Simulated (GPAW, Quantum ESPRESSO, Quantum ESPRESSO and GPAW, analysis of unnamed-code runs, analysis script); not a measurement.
**Do two programs agree on Al_i (4-fold void) in AlP (F-43m)? (Quantum ESPRESSO and GPAW)**

Aim: the levels of Al_i (4-fold void) in AlP (F-43m) from two independent programs, on the same model: a cell of 54 host atoms with 1 Al put in. One script applies the same correction to both.

Calculated with Quantum ESPRESSO and GPAW; two programs on one cell.

## (1) The structure

The cell holds 55 atoms: 28 Al and 27 P. Its edges and angles: a = 11.598 Å, b = 11.598 Å, c = 11.598 Å, α = 60.0°, β = 60.0°, γ = 60.0°. It derives from AlP (space group F-43m). Nearest the centre at fractional (0.250, 0.917, 0.250): Al55 at 0.00 Å, Al21 at 2.37 Å, Al19 at 2.37 Å, Al3 at 2.37 Å, Al33 at 2.37 Å, P4 at 2.73 Å, P20 at 2.73 Å, P2 at 2.73 Å.

Coordinates:

```xyz
55
Lattice="0.0000 8.2014 8.2014 8.2014 0.0000 8.2014 8.2014 8.2014 0.0000" Properties=species:S:1:pos:R:3 pbc="T T T"
Al    0.0000    0.0000    0.0000
P     1.3669    1.3669    1.3669
Al    2.7338    2.7338    0.0000
P     4.1007    4.1007    1.3669
Al    5.4676    5.4676    0.0000
P     6.8345    6.8345    1.3669
Al    2.7338    0.0000    2.7338
P     4.1007    1.3669    4.1007
Al    5.4676    2.7338    2.7338
P     6.8345    4.1007    4.1007
Al    8.2014    5.4676    2.7338
P     9.5683    6.8345    4.1007
Al    5.4676    0.0000    5.4676
P     6.8345    1.3669    6.8345
Al    8.2014    2.7338    5.4676
P     9.5683    4.1007    6.8345
Al   10.9352    5.4676    5.4676
P    12.3020    6.8345    6.8345
Al    0.0000    2.7338    2.7338
P     1.3669    4.1007    4.1007
Al    2.7338    5.4676    2.7338
P     4.1007    6.8345    4.1007
Al    5.4676    8.2014    2.7338
P     6.8345    9.5683    4.1007
Al    2.7338    2.7338    5.4676
P     4.1007    4.1007    6.8345
Al    5.4676    5.4676    5.4676
P     6.8345    6.8345    6.8345
Al    8.2014    8.2014    5.4676
P     9.5683    9.5683    6.8345
Al    5.4676    2.7338    8.2014
P     6.8345    4.1007    9.5683
Al    8.2014    5.4676    8.2014
P     9.5683    6.8345    9.5683
Al   10.9352    8.2014    8.2014
P    12.3020    9.5683    9.5683
Al    0.0000    5.4676    5.4676
P     1.3669    6.8345    6.8345
Al    2.7338    8.2014    5.4676
P     4.1007    9.5683    6.8345
Al    5.4676   10.9352    5.4676
P     6.8345   12.3020    6.8345
Al    2.7338    5.4676    8.2014
P     4.1007    6.8345    9.5683
Al    5.4676    8.2014    8.2014
P     6.8345    9.5683    9.5683
Al    8.2014   10.9352    8.2014
P     9.5683   12.3020    9.5683
Al    5.4676    5.4676   10.9352
P     6.8345    6.8345   12.3020
Al    8.2014    8.2014   10.9352
P     9.5683    9.5683   12.3020
Al   10.9352   10.9352   10.9352
P    12.3020   12.3020   12.3020
Al    9.5683    4.1007    9.5683
```

Known beforehand: the electronic dielectric constant, 8.58, and the static one, 10.80, from a response run on this crystal (DFPT, PBEsol, ph.x of Quantum ESPRESSO) at that run's own cell.

The cell's shortest repeat is 11.6 Å.

## (2) Quantum ESPRESSO: the charge states

Each charge needs its own total energy at its own relaxed structure. The first state starts from small random displacements of the atoms near the defect, and the others from the structure of a charge already relaxed. A uniform background keeps charged cells neutral.

Method: Quantum ESPRESSO plane-wave DFT, PBEsol, GBRV 1.5 PBEsol potentials. One state in full; the table below says how the others differ.

pw.in

```
&CONTROL
  calculation = 'relax'
  prefix = 'pwscf'
  outdir = './tmp'
  pseudo_dir = './pseudo'
  tprnfor = .true.
  disk_io = 'low'
  nstep = 70
  forc_conv_thr = 0.00097
  etot_conv_thr = 0.0001
/
&SYSTEM
  ibrav = 0
  nat = 55
  ntyp = 2
  ecutwfc = 40
  ecutrho = 324
  nbnd = 113
  occupations = 'fixed'
  tot_charge = 1
  nosym = .true.
/
&ELECTRONS
  conv_thr = 6d-08
  electron_maxstep = 100
  mixing_beta = 0.5
/
&IONS
  ion_dynamics = 'bfgs'
/
ATOMIC_SPECIES
Al    26.9815 al_pbesol_v1.uspp.F.UPF
P     30.9738 p_pbesol_v1.5.uspp.F.UPF
CELL_PARAMETERS angstrom
   0.0000000000    8.2013631476    8.2013631476
   8.2013631476    0.0000000000    8.2013631476
   8.2013631476    8.2013631476    0.0000000000
ATOMIC_POSITIONS crystal
Al     0.0000000000    0.0000000000    0.0000000000
P      0.0872033986    0.0804474187    0.0854275398
Al    -0.0041259831    0.0040623461    0.3347141283
P      0.0874263182    0.0847203728    0.4152450162
[... 4 atom lines left out ...]
Al     0.0000000000    0.3333333333    0.3333333333
[... 6 atom lines left out ...]
P      0.0835926801    0.7547420147    0.4131395555
[... 2 atom lines left out ...]
Al     0.3319890302    0.0049971317   -0.0031898359
P      0.4166490118    0.0806193619    0.0883096207
Al     0.3286806299    0.0027756421    0.3360117452
[... 10 atom lines left out ...]
P      0.4162434470    0.7535097923    0.0849449377
Al     0.3327639571    0.6715349421    0.3297868639
P      0.4175469146    0.7448510842    0.4181801309
[... 20 atom lines left out ...]
Al     0.2469113759    0.9136847367    0.2534269541
K_POINTS crystal
1
0.25 0.25 0.25 1.0
```

pp_potential.in

```
&INPUTPP
  prefix = 'pwscf'
  outdir = './tmp'
  filplot = 'potential.dat'
  plot_num = 11
/
&PLOT
  nfile = 1
  filepp(1) = 'potential.dat'
  iflag = 3
  output_format = 6
  fileout = 'potential.cube'
/
```

Run with:

```
$ OMP_NUM_THREADS=1 mpirun -n 4 pw.x -in pw.in > pw.out
$ OMP_NUM_THREADS=1 mpirun -n 4 pp.x -in pp_potential.in > pp_potential.out
```

What it wrote:

```text
[shortened: banners, details of potentials and solvers, and blank lines are left out]
     bravais-lattice index     =            0
     lattice parameter (alat)  =      21.9179  a.u.
     unit-cell volume          =    7445.3432 (a.u.)^3
     number of atoms/cell      =           55
     number of atomic types    =            2
     number of electrons       =       218.00
     number of Kohn-Sham states=          113
     kinetic-energy cutoff     =      40.0000  Ry
     charge density cutoff     =     324.0000  Ry
     scf convergence threshold =      6.0E-08
     mixing beta               =       0.5000
     number of iterations used =            8  plain     mixing
     energy convergence thresh.=      1.0E-04
     force convergence thresh. =      9.7E-04
     Exchange-correlation= SLA  PW   PSX  PSC
                           (   1   4  10   8   0   0   0)
     nstep                     =           70
     crystal axes: (cart. coord. in units of alat)
               a(1) = (   0.000000   0.707107   0.707107 )
[...]
total energy              =    -606.70584444 Ry
     estimated scf accuracy    <          8.3E-10 Ry
     iteration #  8     ecut=    40.00 Ry     beta= 0.50
[...]
k = 0.1768 0.1768 0.1768 ( 31782 PWs)   bands (ev):
    -6.5065  -5.9003  -5.6092  -5.4686  -5.4681  -5.3051  -5.2251  -5.2245
[...]
highest occupied, lowest unoccupied level (ev):     5.9341    7.0300
!    total energy              =    -606.70584444 Ry
     estimated scf accuracy    <          2.7E-10 Ry
[...]
convergence has been achieved in   8 iterations
     Forces acting on atoms (cartesian axes, Ry/au):
     atom    1 type  1   force =    -0.00039655   -0.00039635   -0.00042902
[...]
Total force =     0.002664     Total SCF correction =     0.000034
[...]
bfgs converged in  18 scf cycles and  17 bfgs steps
[...]
End of BFGS Geometry Optimization
     Final energy             =    -606.7058444384 Ry
[...]
ATOMIC_POSITIONS (crystal)
Al               0.0002253163       -0.0003030328        0.0003766290
[...]
JOB DONE.
```

Run time: 21 min. Hardware: 4 MPI ranks of Arm Neoverse V2, shared host; peak memory 3.7 GiB; 85 min of CPU time.

The runs, on 4 MPI ranks of Arm Neoverse V2, shared host:

| charge | moment held (μB) | k-points | occupations | outcome | force calls | largest force component (eV/Å) | time |
| --- | --- | --- | --- | --- | --- | --- | --- |
| +1 | no spin | one point at (¼, ¼, ¼) | fixed | converged | 18 | 0.017 | 21 min |
| +1 | no spin | 2×2×2 shifted by half a step | fixed | converged | 1 | 0.20 | 4.4 min |
| +3 | no spin | one point at (¼, ¼, ¼) | fixed | converged | 15 | 0.018 | 17 min |
| +3 | no spin | 2×2×2 shifted by half a step | fixed | converged | 1 | 0.18 | 4.8 min |
| +2 | 1 | one point at (¼, ¼, ¼) | fixed | converged | 8 | 0.024 | 17 min |
| +2 | 1 | 2×2×2 shifted by half a step | fixed | converged | 1 | 0.19 | 9.4 min |

## (3) GPAW: the charge states

Each charge needs its own total energy at its own relaxed structure. GPAW starts from the structures that Quantum ESPRESSO relaxed in the same cell. A uniform background keeps charged cells neutral.

Method: GPAW plane-wave PAW DFT, PBEsol. One state in full; the table below says how the others differ.

run.py

```python
import numpy as np
from ase.io import read, write
from ase.parallel import parprint, world
from gpaw import GPAW, PW
from gpaw import setup_paths
from ase.optimize import BFGS

setup_paths.insert(0, '.')
atoms = read('POSCAR')
calc = GPAW(mode=PW(550),
            xc='PBEsol',
            kpts=[[0.25, 0.25, 0.25]],
            charge=1,
            occupations={'name': 'fermi-dirac', 'width': 0.001},
            nbands=117,
            convergence={'density': 1e-05, 'forces': 0.001},
            maxiter=150,
            symmetry='off',
            txt='gpaw.txt')
atoms.calc = calc
opt = BFGS(atoms, trajectory='relax.traj', logfile='-')
done = opt.run(fmax=0.025, steps=80)
parprint('Converged:', done)
energy = atoms.get_potential_energy()
forces = atoms.get_forces()
parprint(f'Energy: {energy:.6f} eV, largest force {np.linalg.norm(forces, axis=1).max():.4f} eV/A')
calc.write('gs.gpw')
write('final.xyz', atoms)
for s in range(calc.get_number_of_spins()):
    parprint('Levels (eV), spin', s, calc.get_eigenvalues(kpt=0, spin=s)[-16:].round(3))
field = calc.get_electrostatic_potential()
if world.rank == 0:
    np.save('potential.npy', field)
field = calc.get_pseudo_density()
if world.rank == 0:
    np.save('density.npy', field)
```

POSCAR

```
Al P  Al P  Al P  Al P  Al P  Al P  Al P  Al P  Al P  Al P  Al P  Al P  Al P  Al P  Al P  Al P  Al P  Al P  Al P  Al P  Al P  Al P  Al P  Al P  Al P  Al P  Al P  Al
 1.0000000000000000
     0.0000000000000000    8.2013631478790092    8.2013631478790092
     8.2013631478790092    0.0000000000000000    8.2013631478790092
     8.2013631478790092    8.2013631478790092    0.0000000000000000
 Al  P   Al  P   Al  P   Al  P   Al  P   Al  P   Al  P   Al  P   Al  P   Al  P   Al  P   Al  P   Al  P   Al  P   Al  P   Al  P   Al  P   Al  P   Al  P   Al  P   Al  P   Al  P   Al  P   Al  P   Al  P   Al  P   Al  P   Al 
   1   1   1   1   1   1   1   1   1   1   1   1   1   1   1   1   1   1   1   1   1   1   1   1   1   1   1   1   1   1   1   1   1   1   1   1   1   1   1   1   1   1   1   1   1   1   1   1   1   1   1   1   1   1   1
Direct
  0.0002253162967980 -0.0003030327864845  0.0003766290174275
  0.0858451950112634  0.0819870807500051  0.0860789564542227
 -0.0223388594238829  0.0070885284164578  0.3401915767450514
  0.0831485100823531  0.0814977448428830  0.4148861240826744
[... 11 atom lines left out ...]
  0.0856495664093961  0.7529370170011598  0.4149294441915121
[... 2 atom lines left out ...]
  0.3399583592907212  0.0070058695706880 -0.0216685572553368
  0.4147497420626744  0.0815982559326976  0.0834613739260403
  0.3388366380924012  0.0058991903121906  0.3389690601821139
[... 10 atom lines left out ...]
  0.4147444042162979  0.7528810363286896  0.0860449137848326
  0.3397855010431978  0.6452881759256720  0.3401279553332879
  0.4146741684237649  0.7503336691520563  0.4147821099942801
[... 20 atom lines left out ...]
  0.2483654409325829  0.9159270547121144  0.2490607141764599
```

Run with:

```
$ gpaw-setup -f PBEsol Al P
$ OMP_NUM_THREADS=1 mpirun -n 4 gpaw python run.py > stdout
```

What it wrote:

```text
[shortened: banners, details of potentials and solvers, and blank lines are left out]
Input parameters:
  mode=PW(ecut=550.0),
  charge=1,
  convergence={'density': 1e-05, 'forces': 0.001},
  kpts=KPoints(kpts=array([[0.25, 0.25, 0.25]])),
  maxiter=150,
  nbands=117,
  occupations=Occupations(name='fermi-dirac', width=0.001),
  symmetry=Symmetry(point_group=False, time_reversal=False),
  xc=XC(name='PBEsol')
Atoms  # Å, Bohr magnetons
|    | symbol |         x |         y |         z |    initial magnetic moments |
|  0 |     Al |  0.000604 |  0.004937 | -0.000637 | ( 0.0000,  0.0000,  0.0000) |
[...]
Unit cell  # Å
| periodic |        x |        y |        z |   lengths |    angles |
|      yes | 0.000000 | 8.201363 | 8.201363 | 11.598479 | 60.000000 |
|      yes | 8.201363 | 0.000000 | 8.201363 | 11.598479 | 60.000000 |
|      yes | 8.201363 | 8.201363 | 0.000000 | 11.598479 | 60.000000 |
Number of symmetries: 1
[...]
Fermi level: 5.805
[...]
| band index |      eig [eV] | occ [0-2] |
|          0 |        -7.254 |     2.000 |
[...]
Gap: 1.087 eV
[...]
Forces  # eV/Ang
|        x |        y |        z |
| -0.00939 | -0.01000 | -0.01023 |  # Al   0
[...]
SCF iterations
|iter     | |      energy | eigst |  dens |force |
[...]
Converged in 9 steps
[...]
Energy contributions relative to reference atoms: (reference = -435269.653410)
Energy contributions:
  Kinetic:         391.814774
  Coulomb:        -346.869824
  Zero:             -0.554173
  External:          0.000000
  Xc:             -342.375571
  Entropy:          -0.000000
[...]
Free energy:    -297.984795
  Extrapolated:   -297.984795
[...]
Fermi level: 5.805
[...]
| band index |      eig [eV] | occ [0-2] |
|          0 |        -7.251 |     2.000 |
[...]
Gap: 1.083 eV
[...]
Forces  # eV/Ang
|        x |        y |        z |
| -0.00123 | -0.00144 | -0.00163 |  # Al   0
[key lines of the parts left out:]
dipole moment: (-9.078545, 8.701898, 46.641117)  # |e|*Ang
```

The runs, on 4 MPI ranks of Arm Neoverse V2, shared host:

| charge | moment held (μB) | k-points | occupations | outcome | force calls | largest force component (eV/Å) |
| --- | --- | --- | --- | --- | --- | --- |
| +1 | no spin | one point at (¼, ¼, ¼) | 0.001 eV wide | converged | 3 | 0.012 |
| +1 | no spin | 2×2×2 shifted by half a step | 0.001 eV wide | converged | 1 | 0.20 |
| +3 | no spin | one point at (¼, ¼, ¼) | 0.001 eV wide | converged | 3 | 0.011 |
| +3 | no spin | 2×2×2 shifted by half a step | 0.001 eV wide | converged | 1 | 0.16 |
| +2 | 1 | one point at (¼, ¼, ¼) | 0.001 eV wide | converged | 5 | 0.015 |
| +2 | 1 | 2×2×2 shifted by half a step | 0.001 eV wide | converged | 1 | 0.17 |
| 0 | 1 | one point at (¼, ¼, ¼) | 0.001 eV wide | converged | 9 | 0.015 |
| 0 | 1 | 2×2×2 shifted by half a step | 0.001 eV wide | converged | 1 | 0.18 |

## (4) Corrections

A charged cell interacts with its periodic copies and the background. The energy of a point charge, screened by the host's static dielectric constant, removes the leading part. The potential at far atoms (Gaussian weight of 0.7 Å), less the host's and less the model's, gives a shift, which enters times the charge. Each program has its own host run, band edges and elemental references.

Quantum ESPRESSO, by state, in eV:

| charge | moment (μB) | energy over the host, electrons at the valence top | point-charge term | shift at far sites | its spread | correction |
| --- | --- | --- | --- | --- | --- | --- |
| +1 | 0 | -89.214 | 0.186 | 0.130 | 0.034 | 0.317 |
| +3 | 0 | -91.405 | 1.677 | 0.082 | 0.034 | 1.922 |
| +2 | 1 | -90.384 | 0.745 | 0.103 | 0.030 | 0.952 |

GPAW, by state, in eV:

| charge | moment (μB) | energy over the host, electrons at the valence top | point-charge term | shift at far sites | its spread | correction |
| --- | --- | --- | --- | --- | --- | --- |
| +1 | 0 | -2.616 | 0.186 | 0.118 | 0.033 | 0.304 |
| +3 | 0 | -4.807 | 1.677 | 0.071 | 0.034 | 1.891 |
| +2 | 1 | -3.785 | 0.745 | 0.095 | 0.033 | 0.934 |
| 0 | 1 | -0.589 | 0.000 | 0.170 | 0.042 | 0.000 |

## (5) Side by side

Gap and levels in eV, each from its own valence top; in brackets without the correction:

| program | gap | (+3/+2) | (+2/+1) |
| --- | --- | --- | --- |
| Quantum ESPRESSO | 1.450 | 0.052 (1.022) | 0.535 (1.170) |
| GPAW | 1.446 | 0.065 (1.022) | 0.540 (1.169) |

Formation energies in eV, Fermi level at the valence top, the exchanged atoms taken from or given to their elements:

| charge | Quantum ESPRESSO | GPAW | difference |
| --- | --- | --- | --- |
| +3 | 1.196 | 1.179 | -0.017 |
| +2 | 1.248 | 1.244 | -0.004 |
| +1 | 1.783 | 1.783 | 0.000 |

## (6) Outcome

```
difference in the gap                    : 0.004 eV
largest difference in a level            : 0.013 eV
largest difference in a formation energy : 0.017 eV
```

**Reading.** The corrected levels differ by at most 0.013 eV, at (+3/+2), the gaps by 0.004 eV and the formation energies by 0.017 eV. Quantum ESPRESSO gives (+2/+1) at 0.53 eV above the valence top and, in doubt (see the remarks), (+3/+2) at 0.05 eV, in a gap of 1.45 eV (charges +1 to +3 were run). GPAW gives (+2/+1) at 0.54 eV above the valence top and, in doubt (see the remarks), (+3/+2) at 0.06 eV, in a gap of 1.45 eV (charges 0 to +3 were run). From the first structures the second relaxations gained at most 0.001 eV. The remarks that follow take the numbers of Quantum ESPRESSO. (+3/+2) lies within 0.15 eV of a band edge, inside the error of the method. Runs at charge 0 gave no result, so steps to that charge are missing. The potential shift scatters over the far sites; times the charge that is up to 0.10 eV, a measure of how far the corrections hold. At the relaxations' single k-point the defect-free supercell missed the unit cell's energy by 0.09 eV an atom, so the energies were taken again on a 2×2×2 mesh, where forces reach 0.20 eV/Å: the structures are not quite minima there. Core time for the states listed: 4.9 h with Quantum ESPRESSO, the first from displaced ideal sites and the others chained to it, on shared hosts. Agreement tests the programs, not the model: both share the functional, the cell, the sampling and the correction. What this leaves open: PBEsol makes the gap too small and tends to spread out bound carriers; force components of up to 0.20 eV/Å remain in a run at the final settings.

[Logs are printed without paths, hosts, clocks, repeated set-up lines and the standing remarks that a program may print on its own settings, such as how far it seeks lower states.]

[Hosts, paths, dates, database ids (printed as entryN), source tags and the programs' standing remarks are cut or masked in the printed files.]

[Where a table of states has a column of steps, it counts the stored structures, which are thinned; the runs took as many ionic steps or more.]

[For some hosts the program warned that the k-mesh of the response run may be too coarse for force constants and the static dielectric constant; such warnings are not shown here.]

[This study's Quantum ESPRESSO runs used version 7.5.]
